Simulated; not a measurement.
# Be_K in KCl (Fm-3m), charge 0

Wanted: the geometry of Be_K at charge 0 in KCl (Fm-3m), and the states that it brings. We take a cell of 54 host atoms with 1 K taken out and 1 Be put in.

Method: plane-wave PAW DFT, PBEsol; relaxation and single points of a defect supercell.

### Step 1. Starting point

The cell holds 54 atoms: 26 K, 27 Cl and 1 Be. Its edges and angles: a = 13.243 Å, b = 13.243 Å, c = 13.243 Å, α = 60.0°, β = 60.0°, γ = 60.0°. It derives from KCl (space group Fm-3m). Nearest the centre at fractional (0.667, 0.667, 0.333): Be51 at 0.00 Å, Cl28 at 3.12 Å, Cl44 at 3.12 Å, Cl32 at 3.12 Å, Cl34 at 3.12 Å, Cl46 at 3.12 Å, Cl50 at 3.12 Å, K13 at 4.41 Å.

The host's dielectric constants go in as inputs: 2.38 for the electrons alone, 5.25 with the ions, from a response run on this crystal (DFPT, PBEsol) at that run's own cell.

The cell's shortest repeat is 13.2 Å.

Spin is on, and the cell's moment is fixed at 1 μB.

### Step 2. Relaxing the atoms, PBEsol

Random displacements of about 0.05 Å break the site symmetry at the start, so that the relaxation can reach a distorted minimum if there is one. Forces are taken at one point at (¼, ¼, ¼). The electron count is odd, so at least one spin is unpaired; this run locks the moment at 1 μB.

Contents of q0_M1.relax/input.yaml:

```yaml
crystal:
  lattice:
    - [0.0, 9.36444517, 9.36444517]
    - [9.36444517, 0.0, 9.36444517]
    - [9.36444517, 9.36444517, 0.0]
  atoms:
    - { symbol: K, position: [0.0, 0.0, 0.0] }
    - { symbol: Cl, position: [0.16666667, 0.16666667, 0.16666667] }
    - { symbol: K, position: [0.0, 0.0, 0.33333333] }
    - { symbol: Cl, position: [0.16666667, 0.16666667, 0.5] }
    - { symbol: K, position: [0.0, 0.0, 0.66666667] }
    - { symbol: Cl, position: [0.16666667, 0.16666667, 0.83333333] }
    - { symbol: K, position: [0.0, 0.33333333, 0.0] }
    - { symbol: Cl, position: [0.16666667, 0.5, 0.16666667] }
    - { symbol: K, position: [0.0, 0.33333333, 0.33333333] }
    - { symbol: Cl, position: [0.16666667, 0.5, 0.5] }
    - { symbol: K, position: [0.0, 0.33333333, 0.66666667] }
    - { symbol: Cl, position: [0.16666667, 0.5, 0.83333333] }
    - { symbol: K, position: [0.0, 0.66666667, 0.0] }
    - { symbol: Cl, position: [0.16666667, 0.83333333, 0.16666667] }
    - { symbol: K, position: [0.0, 0.66666667, 0.33333333] }
    - { symbol: Cl, position: [0.16666667, 0.83333333, 0.5] }
    - { symbol: K, position: [0.0, 0.66666667, 0.66666667] }
    - { symbol: Cl, position: [0.16666667, 0.83333333, 0.83333333] }
    - { symbol: K, position: [0.33333333, 0.0, 0.0] }
    - { symbol: Cl, position: [0.5, 0.16666667, 0.16666667] }
    - { symbol: K, position: [0.33333333, 0.0, 0.33333333] }
    - { symbol: Cl, position: [0.5, 0.16666667, 0.5] }
    - { symbol: K, position: [0.33333333, 0.0, 0.66666667] }
    - { symbol: Cl, position: [0.5, 0.16666667, 0.83333333] }
    - { symbol: K, position: [0.33333333, 0.33333333, 0.0] }
    - { symbol: Cl, position: [0.5, 0.5, 0.16666667] }
    - { symbol: K, position: [0.33333333, 0.33333333, 0.33333333] }
    - { symbol: Cl, position: [0.5, 0.5, 0.5] }
    - { symbol: K, position: [0.33333333, 0.33333333, 0.66666667] }
    - { symbol: Cl, position: [0.5, 0.5, 0.83333333] }
    - { symbol: K, position: [0.33333333, 0.66666667, 0.0] }
    - { symbol: Cl, position: [0.5, 0.83333333, 0.16666667] }
    - { symbol: K, position: [0.33333333, 0.66666667, 0.33333333] }
    - { symbol: Cl, position: [0.5, 0.83333333, 0.5] }
    - { symbol: K, position: [0.33333333, 0.66666667, 0.66666667] }
    - { symbol: Cl, position: [0.5, 0.83333333, 0.83333333] }
    - { symbol: K, position: [0.66666667, 0.0, 0.0] }
    - { symbol: Cl, position: [0.83333333, 0.16666667, 0.16666667] }
    - { symbol: K, position: [0.66666667, 0.0, 0.33333333] }
    - { symbol: Cl, position: [0.83333333, 0.16666667, 0.5] }
    - { symbol: K, position: [0.66666667, 0.0, 0.66666667] }
    - { symbol: Cl, position: [0.83333333, 0.16666667, 0.83333333] }
    - { symbol: K, position: [0.66666667, 0.33333333, 0.0] }
    - { symbol: Cl, position: [0.83333333, 0.5, 0.16666667] }
    - { symbol: K, position: [0.66666667, 0.33333333, 0.33333333] }
    - { symbol: Cl, position: [0.83333333, 0.5, 0.5] }
    - { symbol: K, position: [0.66666667, 0.33333333, 0.66666667] }
    - { symbol: Cl, position: [0.83333333, 0.5, 0.83333333] }
    - { symbol: K, position: [0.66666667, 0.66666667, 0.0] }
    - { symbol: Cl, position: [0.83333333, 0.83333333, 0.16666667] }
    - { symbol: Be, position: [0.66666667, 0.66666667, 0.33333333] }
    - { symbol: Cl, position: [0.83333333, 0.83333333, 0.5] }
    - { symbol: K, position: [0.66666667, 0.66666667, 0.66666667] }
    - { symbol: Cl, position: [0.83333333, 0.83333333, 0.83333333] }
  host:
    repeats: [3, 3, 3]
    atoms:
      - { symbol: K, position: [0.0, 0.0, 0.0] }
      - { symbol: Cl, position: [0.5, 0.5, 0.5] }
basis:
  ecutwfc: 420
  xc_grid: 2
hamiltonian:
  xc: pbesol
kpoints:
  mp_grid: { grid: [1, 1, 1], shift: [0.25, 0.25, 0.25] }
magnetization:
  spin_polarized: true
  initial_magnetization: 1
  spin_locking: { lock_magnetization: hard }
scf:
  occupations: { method: fixed }
  max_iter: 100
output:
  forces: true
  charged_corrections:
    epsilon: 2.38
    static_epsilon: 5.25
    defect_position: [0.666667, 0.666667, 0.333333]
relax:
  f_tol: 0.02
  max_steps: 80
  random_displacement: { amplitude: 0.05, seed: 7316 }
checkpoint:
  write: "../q0_M1.relax.run"
  compress: false
  write_wavefunctions: true
  write_every: 100000
```

Started as:

```bash
dft run input.yaml --threads 4 --pin off --max-ram 7536MiB --backend cpu --events-out ev --progress --plain --runs-dir out
```

Numbers of over 12 decimals in the logs are rounded to 6 here.

The log of the run:

```text
[... repeated set-up lines and file paths are left out, and long positions are rounded to six places ...]
Engine: dft, aarch64-unknown-linux-gnu
Pseudopotentials: kind: paw
Pseudopotential: K, paw, valence charge 9, recommended cutoff 420 eV (normal), K.paw
Pseudopotential: Cl, paw, valence charge 7, recommended cutoff 420 eV (normal), Cl.paw
Pseudopotential: Be, paw, valence charge 2, recommended cutoff 420 eV (normal), Be.paw
Functional definition: PBEsol
  exchange = pbesol_x
  correlation = pbesol_c
Crystal: 54 atoms, lattice volume = 1642.389 Å³
Basis set: ecut = 420 eV, 32143 PW (Γ), exchange–correlation on 180×180×180 points (8 copies of the dense FFT grid, shifted against one another)
Bands: 267, of which v1, the nominal top of the filled ones, is band 213 counted from 1 (212 counted from 0)
Symmetry: 1 space group operations
k-points: 1
Non-local potential: K, projectors of the file, l = 0: 3, l = 1: 2, l = 2: 2
Non-local potential: Cl, projectors of the file, l = 0: 2, l = 1: 2, l = 2: 2
Non-local potential: Be, projectors of the file, l = 0: 2, l = 1: 2, l = 2: 1
PAW form: soft (Blöchl's): semilocal exchange-correlation on the pseudo side does not see the compensation charge
PAW frozen core: K, regenerated for the run's functional, and the local potential with it (the file was generated under x = pbe(κ = 0.804, μ = 0.219515), c = pbe(β = 0.066725))
PAW frozen core: Cl, regenerated for the run's functional, and the local potential with it (the file was generated under x = pbe(κ = 0.804, μ = 0.219515), c = pbe(β = 0.066725))
PAW frozen core: Be, regenerated for the run's functional, and the local potential with it (the file was generated under x = pbe(κ = 0.804, μ = 0.219515), c = pbe(β = 0.066725))
PAW one-centre angular grid: K, 110 points (default); XC on 64 Gauss nodes
PAW one-centre angular grid: Cl, 110 points (default); XC on 64 Gauss nodes
PAW one-centre angular grid: Be, 110 points (default); XC on 64 Gauss nodes
Initial density: superposition of atomic densities (chi_scale 0.1, normalization cell, long waves kept (reshape's long-wave potential 0.19 eV rms))
Starting moments: Σ|m| = 1 μB on 54 of 54 sites
Initial wavefunctions: pseudopotential atomic-orbital guess
Functional: x = pbesol(κ = 0.804, μ = 0.123457), c = pbesol(β = 0.046)
SCF iter   1: F=—  HF=-68273.503263 eV  |F-HF|=—  |Δ(HF+E_count)|=         —  Δρ=2.41e-2 (↑2.34e-2 ↓2.41e-2)  dr2=6.78e1  dr2_m=1.14e-2  M=1.000 μB ∫|m|=1.000 μB  β_m=0.30  ethr=3.10e-3  ⟨swp⟩=7.0  Hψ=1538  notcnv=0  defer=104
preconditioner: auto → Resta (q_TF=auto, 2.178 Å⁻¹)  ε∞=3.7  [insulator: Δε(μ)=0.693 eV  Ē_g=7.094 eV  n_scr=282 (ndim 8)  ℏωp=11.7 eV  f_vac=0.000  ε∞_Penn≈3.7]
spin=Collinear: Resta preconditioning applied to the charge; magnetization (m = ρ↑ − ρ↓) channel mixes plain (no charge-response kernel on spin).
SCF iter   2: F=—  HF=-68257.398676 eV  |F-HF|=—  |Δ(HF+E_count)|=    1.61e1  Δρ=1.38e-2 (↑1.30e-2 ↓1.38e-2)  dr2=2.32e1  dr2_m=3.95e-2  M=1.000 μB ∫|m|=1.009 μB  β_m=0.50  ethr=3.10e-3  ⟨swp⟩=4.0  Hψ=1011  notcnv=0  defer=105
SCF iter   3: F=—  HF=-68248.495837 eV  |F-HF|=—  |Δ(HF+E_count)|=    8.90e0  Δρ=3.62e-3 (↑3.41e-3 ↓3.62e-3)  dr2=1.71e0  dr2_m=3.01e-3  M=1.000 μB ∫|m|=1.034 μB  β_m=0.71  ethr=3.10e-3  ⟨swp⟩=3.5  Hψ=1448  notcnv=0  defer=103
SCF iter   4: F=—  HF=-68248.163128 eV  |F-HF|=—  |Δ(HF+E_count)|=   3.33e-1  Δρ=1.34e-3 (↑1.34e-3 ↓1.29e-3)  dr2=1.55e-1  dr2_m=7.03e-4  M=1.000 μB ∫|m|=1.034 μB  β_m=0.81  ethr=4.03e-4  ⟨swp⟩=5.5  Hψ=1316  notcnv=0  defer=104
SCF iter   5: F=—  HF=-68248.233704 eV  |F-HF|=—  |Δ(HF+E_count)|=   7.06e-2  Δρ=4.29e-4 (↑4.29e-4 ↓3.53e-4)  dr2=1.83e-2  dr2_m=1.80e-4  M=1.000 μB ∫|m|=1.036 μB  β_m=0.91  ethr=3.65e-5  ⟨swp⟩=4.0  Hψ=676  notcnv=0  defer=105
SCF iter   6: F=—  HF=-68248.247129 eV  |F-HF|=—  |Δ(HF+E_count)|=   1.34e-2  Δρ=1.60e-4 (↑1.60e-4 ↓1.12e-4)  dr2=3.56e-3  dr2_m=3.23e-5  M=1.000 μB ∫|m|=1.035 μB  β_m=0.95  ethr=4.30e-6  ⟨swp⟩=2.5  Hψ=812  notcnv=0  defer=105
SCF iter   7: F=—  HF=-68248.245707 eV  |F-HF|=—  |Δ(HF+E_count)|=   1.42e-3  Δρ=5.02e-5 (↑5.02e-5 ↓3.23e-5)  dr2=3.77e-4  dr2_m=5.22e-6  M=1.000 μB ∫|m|=1.034 μB  β_m=0.98  ethr=8.37e-7  ⟨swp⟩=2.0  Hψ=718  notcnv=0  defer=105
SCF iter   8: F=—  HF=-68248.245782 eV  |F-HF|=—  |Δ(HF+E_count)|=   7.55e-5  Δρ=1.71e-5 (↑1.71e-5 ↓9.94e-6)  dr2=5.26e-5  dr2_m=6.71e-7  M=1.000 μB ∫|m|=1.033 μB  β_m=0.99  ethr=8.87e-8  ⟨swp⟩=2.0  Hψ=807  notcnv=0  defer=105
SCF iter   9: F=—  HF=-68248.245777 eV  |F-HF|=—  |Δ(HF+E_count)|=   4.64e-6  Δρ=7.90e-6 (↑7.90e-6 ↓4.57e-6)  dr2=1.13e-5  dr2_m=1.50e-7  M=1.000 μB ∫|m|=1.033 μB  β_m=0.99  ethr=2.35e-9  ⟨swp⟩=3.5  Hψ=1341  notcnv=0
SCF iter  10: F=-68248.245775 eV  HF=-68248.245775 eV  |F-HF|=1.02e-7  |Δ(HF+E_count)|=   2.74e-6  Δρ=1.58e-6 (↑1.58e-6 ↓1.58e-6)  dr2=2.66e-7  dr2_m=1.74e-10  M=1.000 μB ∫|m|=1.033 μB  ethr=2.35e-9  ⟨swp⟩=3.0  Hψ=1235  notcnv=0
SCF 1 converged in 10 iterations: F = -68248.245775 eV  dr2 = 2.66e-7
  greatest PAW one-centre occupation: 0.987 electrons in one spin orbital (limit 2), on the K atom at site 22 (counted from 0), in its partial waves of l = 0
relax step   1: F+E_penalty+E_count = -68248.24577481 eV  Δ(F+E_penalty+E_count) = +0.000e0 eV  max|allowed force component| = 3.986e-1 eV/Å  Δτ_max = 0.0000 Å  (10 SCF iters, dr2 threshold 1.00e-5 eV, accepted)
[... the SCF cycles and remarks between the steps are left out from here to the last step ...]
relax step   2: F+E_penalty+E_count = -68248.58249856 eV  Δ(F+E_penalty+E_count) = -3.367e-1 eV  max|allowed force component| = 1.734e-1 eV/Å  Δτ_max = 0.1942 Å  (6 SCF iters, dr2 threshold 9.93e-6 eV, accepted)
relax step   3: F+E_penalty+E_count = -68248.66265319 eV  Δ(F+E_penalty+E_count) = -8.015e-2 eV  max|allowed force component| = 1.062e-1 eV/Å  Δτ_max = 0.1280 Å  (6 SCF iters, dr2 threshold 1.88e-6 eV, accepted)
relax step   4: F+E_penalty+E_count = -68248.70873431 eV  Δ(F+E_penalty+E_count) = -4.608e-2 eV  max|allowed force component| = 2.647e-1 eV/Å  Δτ_max = 0.1022 Å  (7 SCF iters, dr2 threshold 2.14e-6 eV, accepted)
relax step   5: F+E_penalty+E_count = -68248.87713734 eV  Δ(F+E_penalty+E_count) = -1.684e-1 eV  max|allowed force component| = 4.572e-1 eV/Å  Δτ_max = 0.1508 Å  (6 SCF iters, dr2 threshold 2.63e-5 eV, accepted)
relax step   6: F+E_penalty+E_count = -68249.16962901 eV  Δ(F+E_penalty+E_count) = -2.925e-1 eV  max|allowed force component| = 3.878e-1 eV/Å  Δτ_max = 0.1979 Å  (6 SCF iters, dr2 threshold 1.00e-4 eV, accepted)
relax step   7: F+E_penalty+E_count = -68249.45456855 eV  Δ(F+E_penalty+E_count) = -2.849e-1 eV  max|allowed force component| = 4.570e-1 eV/Å  Δτ_max = 0.1958 Å  (6 SCF iters, dr2 threshold 1.00e-4 eV, accepted)
relax step   8: F+E_penalty+E_count = -68249.64193490 eV  Δ(F+E_penalty+E_count) = -1.874e-1 eV  max|allowed force component| = 2.491e-1 eV/Å  Δτ_max = 0.1904 Å  (6 SCF iters, dr2 threshold 1.00e-4 eV, accepted)
relax step   9: F+E_penalty+E_count = -68249.71062748 eV  Δ(F+E_penalty+E_count) = -6.869e-2 eV  max|allowed force component| = 5.035e-2 eV/Å  Δτ_max = 0.1369 Å  (5 SCF iters, dr2 threshold 1.84e-5 eV, accepted)
relax step  10: F+E_penalty+E_count = -68249.72427984 eV  Δ(F+E_penalty+E_count) = -1.365e-2 eV  max|allowed force component| = 4.185e-2 eV/Å  Δτ_max = 0.0628 Å  (9 SCF iters, accepted)
relax step  11: F+E_penalty+E_count = -68249.72654876 eV  Δ(F+E_penalty+E_count) = -2.269e-3 eV  max|allowed force component| = 4.380e-2 eV/Å  Δτ_max = 0.0502 Å  (8 SCF iters, accepted)
relax step  12: F+E_penalty+E_count = -68249.72732015 eV  Δ(F+E_penalty+E_count) = -7.714e-4 eV  max|allowed force component| = 3.564e-3 eV/Å  Δτ_max = 0.0117 Å  (5 SCF iters, dr2 threshold 1.33e-6 eV, accepted)
iter 1 solved again at ethr=3.55e-11 eV; its pass at ethr=3.10e-3 eV (dr2=1.51e-7 eV) is discarded
SCF iter   1: F=—  HF=-68249.727320 eV  |F-HF|=—  |Δ(HF+E_count)|=         —  Δρ=1.43e-6 (↑1.43e-6 ↓1.15e-6)  dr2=1.50e-7  dr2_m=4.52e-9  M=1.000 μB ∫|m|=1.041 μB  β_m=0.30  ethr=3.55e-11  ⟨swp⟩=1.0  Hψ=1290  notcnv=0  defer=92
iter 2 did not close the SCF: its close was put off for a magnetic moment that had not settled (scf_convergence_deferred on its scf_iter line)
SCF iter   2: F=-68249.727320 eV  HF=-68249.727320 eV  |F-HF|=4.86e-8  |Δ(HF+E_count)|=   3.32e-8  Δρ=1.05e-6 (↑1.05e-6 ↓8.82e-7)  dr2=8.63e-8  dr2_m=2.15e-9  M=1.000 μB ∫|m|=1.041 μB  β_m=0.65  ethr=2.35e-11  ⟨swp⟩=2.0  Hψ=996  notcnv=0
SCF iter   3: F=-68249.727320 eV  HF=-68249.727320 eV  |F-HF|=2.40e-9  |Δ(HF+E_count)|=   6.38e-8  Δρ=1.69e-7 (↑1.69e-7 ↓1.55e-7)  dr2=3.64e-9  dr2_m=2.81e-11  M=1.000 μB ∫|m|=1.041 μB  ethr=2.03e-11  ⟨swp⟩=2.0  Hψ=1359  notcnv=0
SCF 13 converged in 3 iterations: F = -68249.727320 eV  dr2 = 3.64e-9
relax step  13: F+E_penalty+E_count = -68249.72732018 eV  Δ(F+E_penalty+E_count) = -3.456e-8 eV  max|allowed force component| = 3.577e-3 eV/Å  Δτ_max = 0.0000 Å  (3 SCF iters, accepted)
NSCF: frozen V_eff on 1 k-points
the band table was solved once a step of the walk had ended and its energy, with any forces and stress, was formed, with the checks that follow a solve (2580 applications of the Hamiltonian). They found nothing against the state; [...]
SCF converged after 3 iterations
Magnetization: 1.0000 μB (213.0000 up, 212.0000 down)
Absolute magnetization: 1.0419 μB (∫|ρ↑−ρ↓|, with the PAW one-centre terms)
Spin contamination: 0.0021 ħ² per cell (⟨S²⟩ above its minimum at these occupations)
Per-site moments (μB) at R_I (Å): [(0.00121735, 1.219905), (0.000281163, 1.279683), (0.000543869, 1.284022), [... 51 left out ...]
Free energy (F): -68249.727320 eV
Harris-Foulkes:  -68249.727320 eV  (|F-HF|=2.40e-9)
Internal energy: -68249.727320 eV  (E = F + TS)
E sigma→0 (E₀):  -68249.727320 eV
Fermi energy:    5.453245 (↑ 5.453245, ↓ 1.093071) eV
--- Per-component energies (eV) ---
  E_band       = -3430.729261
  E_kinetic    = 10980.172715
  E_local      = -22129.685127  (includes V_loc(G=0)·N_el)
  E_nonlocal   = 1136.993038
  E_hartree    = 7422.370786
  E_xc         = -6364.252021
  E_vxc        = -7570.025544  (∫ρ·V_xc dr)
  E_paw        = -37193.350289  (= ΣΔE_a)
  E_vpaw       = -692.928844  (= ΣTr[D̂ρ^β])
  E_aug_tail   = 0.002434  (compensation charges beyond the density's cutoff)
  E_ewald      = -22106.911068
  E_core_change = 4.932212  (= ΣΔE_core)
  E_smearing   = -0.000000  (= −TS)
  E_closure    = 0.000000  (closes the sum)
  Σ components = -68249.727320   (vs F -68249.727320, Δ=0.00e0)
--- Forces (eV/Å), atoms counted from 1 ---
  atom   1  K      0.00049255     0.00053421    -0.00051266
  atom   2  Cl    -0.00098771    -0.00063529    -0.00060584
  [... 12 atoms left out ...]
  atom  15  K      0.00011564    -0.00086971    -0.00119095
  [... 12 atoms left out ...]
  atom  28  Cl    -0.00124352    -0.00111419     0.00138877
  [... 3 atoms left out ...]
  atom  32  Cl     0.00035559    -0.00109489    -0.00052977
  atom  33  K      0.00017166     0.00246189     0.00061869
  atom  34  Cl    -0.00125879    -0.00131582     0.00128993
  [... 9 atoms left out ...]
  atom  44  Cl    -0.00005001     0.00221082    -0.00114952
  [... 1 atom left out ...]
  atom  46  Cl    -0.00357678     0.00183840     0.00329369
  atom  47  K      0.00034319     0.00069361    -0.00089709
  [... 2 atoms left out ...]
  atom  50  Cl     0.00114075     0.00243444    -0.00020836
  atom  51  Be     0.00317916    -0.00054045    -0.00319091
  [... 3 atoms left out ...]
  max |Σ_I F_I| component: 2.15e-5 eV/Å
--- Band table (eV) ---
  k-point 0 ↑: bands = ["-26.4284", "-26.4256", "-26.4235", "-26.2251", [... 259 left out ...] "9.3806", "9.3941", "9.4792", "9.5530"]
  k-point 0 ↓: bands = ["-26.4260", "-26.4233", "-26.4211", "-26.2230", [... 259 left out ...] "9.4330", "9.4371", "9.5166", "9.5867"]
--- Relaxed structure (13 steps of the walk, 13 accepted, 0 SCFs on fresh bases) ---
  F+E_penalty+E_count = -68249.72732018 eV   max|allowed force component| = 3.577e-3 eV/Å
  atoms:
    - { symbol: K, position: [0.004997, 0.005083, -0.005340] }
    - { symbol: Cl, position: [0.164827, 0.165041, 0.168125] }
    [... 12 atoms left out ...]
    - { symbol: K, position: [-0.006055, 0.674560, 0.327254] }
    [... 12 atoms left out ...]
    - { symbol: Cl, position: [0.530883, 0.531008, 0.484819] }
    [... 3 atoms left out ...]
    - { symbol: Cl, position: [0.486223, 0.847168, 0.152551] }
    - { symbol: K, position: [0.336726, 0.674640, 0.327279] }
    - { symbol: Cl, position: [0.530570, 0.786481, 0.485014] }
    [... 9 atoms left out ...]
    - { symbol: Cl, position: [0.847117, 0.486346, 0.152325] }
    [... 1 atom left out ...]
    - { symbol: Cl, position: [0.786234, 0.530654, 0.485228] }
    - { symbol: K, position: [0.664259, 0.326119, 0.678089] }
    [... 2 atoms left out ...]
    - { symbol: Cl, position: [0.847026, 0.847249, 0.152123] }
    - { symbol: Be, position: [0.637659, 0.637715, 0.420083] }
    [... 3 atoms left out ...]
```

It took 7.6 min on 4 threads of Arm Neoverse V1, shared host; peak memory 4.5 GiB.

Step by step:

```
step  energy less that of the first step (eV)  largest force component (eV/Å)
   1                                   0.0000                          0.3986
   2                                  -0.3367                          0.1734
   3                                  -0.4169                          0.1062
   4                                  -0.4630                          0.2647
   5                                  -0.6314                          0.4572
   6                                  -0.9239                          0.3878
   7                                  -1.2088                          0.4570
   8                                  -1.3962                          0.2491
   9                                  -1.4649                          0.0503
  10                                  -1.4785                          0.0418
  11                                  -1.4808                          0.0438
  12                                  -1.4815                          0.0036
  13                                  -1.4815                          0.0036
```

The atoms that moved most (Å, from the sites as typed, ahead of the random displacement, the mean shift of all atoms taken out):

```
atom      dx      dy      dz  length
Be51   0.539   0.540  -0.537   0.933
Cl28   0.146   0.147   0.585   0.621
Cl34  -0.581   0.146  -0.147   0.617
Cl46   0.147  -0.580  -0.148   0.616
Cl50  -0.008  -0.008   0.264   0.265
Cl44  -0.264  -0.006   0.007   0.264
Cl32  -0.005  -0.262   0.006   0.262
 Cl6  -0.073  -0.072   0.073   0.126
```

The largest force component ends at 0.0036 eV/Å, within the tolerance of 0.02 eV/Å. The energy fell by 1.48 eV, counted from the randomly displaced start.

Neighbours of Be51 at the end:

```
atom  distance (Å)
Cl28         2.075
Cl46         2.076
Cl34         2.077
 K53         3.804
 K47         3.805
 K35         3.805
Cl32         3.998
Cl50         3.999
Cl44         4.000
```

(Continued in part 2 of 2.)

[Logs are printed without paths, hosts, clocks, repeated set-up lines and the standing remarks that a program may print on its own settings, such as how far it seeks lower states.]

[Hosts, paths, dates, database ids (printed as entryN), source tags and the programs' standing remarks are cut or masked in the printed files.]

[A defect's name tells the site on which it was built; relaxed atoms can leave that site.]

[For some hosts the program warned that the k-mesh of the response run may be too coarse for force constants and the static dielectric constant; such warnings are not shown here.]
